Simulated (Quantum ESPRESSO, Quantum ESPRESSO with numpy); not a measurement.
# TiO2 (Anatase): Seebeck coefficient, 600 K against p-type doping, fitted and tested on a withheld row

System: TiO2 (Anatase), 2 Ti and 4 O in the cell, space group I4_1/amd. Cell as run: a = 5.470, b = 5.470, c = 5.470 Å, angles 139.7, 139.7, 58.4°, 6 atoms. From the study “TiO2 (Anatase): band edges, effective masses and transport”.

Method: DFT PBEsol, scalar-relativistic, plane waves, GBRV ultrasoft pseudopotentials (Quantum ESPRESSO 7.5). Settings shared by all rows: cutoff 45 Ry. Semilocal functionals usually give gaps that are too small, and light masses that are too light along with them.

Mean of the diagonal.

The table, with one value held back:

```csv
p-type doping (cm⁻³),"Seebeck coefficient, 600 K (μV/K)"
1.000e17,984.8
1.000e18,786.4
3.000e18,691.8
1.000e19,588.2
3.000e19,493.9
1.000e20,391.5
3.000e20,300.6
1.000e21,?
```

**Question.** What Seebeck coefficient, 600 K should the row at p-type doping = 1.000e21 cm⁻³ hold? Fit a suitable law to the other rows.

**Law.** For a non-degenerate semiconductor the Seebeck coefficient moves by (k/e) ln 10 = 198 μV/K for each decade of carriers, a straight line in log10 n. Only rows with |S| over 200 μV/K (a picked bound, near the onset of degeneracy) and past any maximum of |S| are used. In symbols, S = c0 + c1 log10 n, with Seebeck coefficient, 600 K in μV/K.

**Fit.** Least squares on 7 rows: the means are 18.9187 for log10 n and 605.314 for the value; the sums about the means are Sxx = 8.63634 and Sxy = -1702.31. So c1 = Sxy/Sxx = -197.11 and c0 = 605.314 − c1 × 18.9187 = 4334.39.

```csv
p-type doping (cm⁻³),log10 n,computed,fit,computed − fit
1.000e17,17,984.8,983.52,1.28
1.000e18,18,786.4,786.41,-0.01
3.000e18,18.477,691.8,692.39,-0.59
1.000e19,19,588.2,589.30,-1.10
3.000e19,19.477,493.9,495.28,-1.38
1.000e20,20,391.5,392.19,-0.69
3.000e20,20.477,300.6,298.17,2.43
```

The slope is -197 μV/K a decade, 99 % of the non-degenerate 198.

**Prediction.** At p-type doping = 1.000e21 cm⁻³, log10 n = 21, so the law predicts 195.08 μV/K. The computed value is 207.8 μV/K, 12.72 above the prediction (6.5 % of it). The row lies beyond the fitted rows, so this is an extrapolation. The miss is 9.9 times the rms residual of the fit, 1.28.

So the prediction fails: the law follows the fitted rows but not this one.

Measured cost of this study's runs, whether or not they are used above (Quantum ESPRESSO's pw.x, PBEsol, TiO2, 6 atoms, cutoff 45 Ry), all on 4 MPI ranks of Arm Neoverse V1, shared host:

| run | k-mesh | dense mesh | runs | wall time |
| --- | --- | --- | --- | --- |
| SCF | 6×6×6 | – | 1 | 27 s |
| cell relaxation | 8×8×8 | – | 1 | 7.2 min |
| SCF | 8×8×8 | – | 1 | 70 s |
| states at fixed density | 12×12×12 | 12×12×12 | 1 | 54 s |
| bands at fixed density | – | – | 4 | 7.7 to 57 s each |

Each time is that of one step. Some steps read the files of earlier runs, which need not all be listed here.

[Launcher and loader lines and one remark on files are left out of these logs.]

[Logs are printed without paths, hosts, clocks, repeated set-up lines and the standing remarks that a program may print on its own settings, such as how far it seeks lower states.]

[Hosts, paths, dates, database ids (printed as entryN), source tags and the programs' standing remarks are cut or masked in the printed files.]
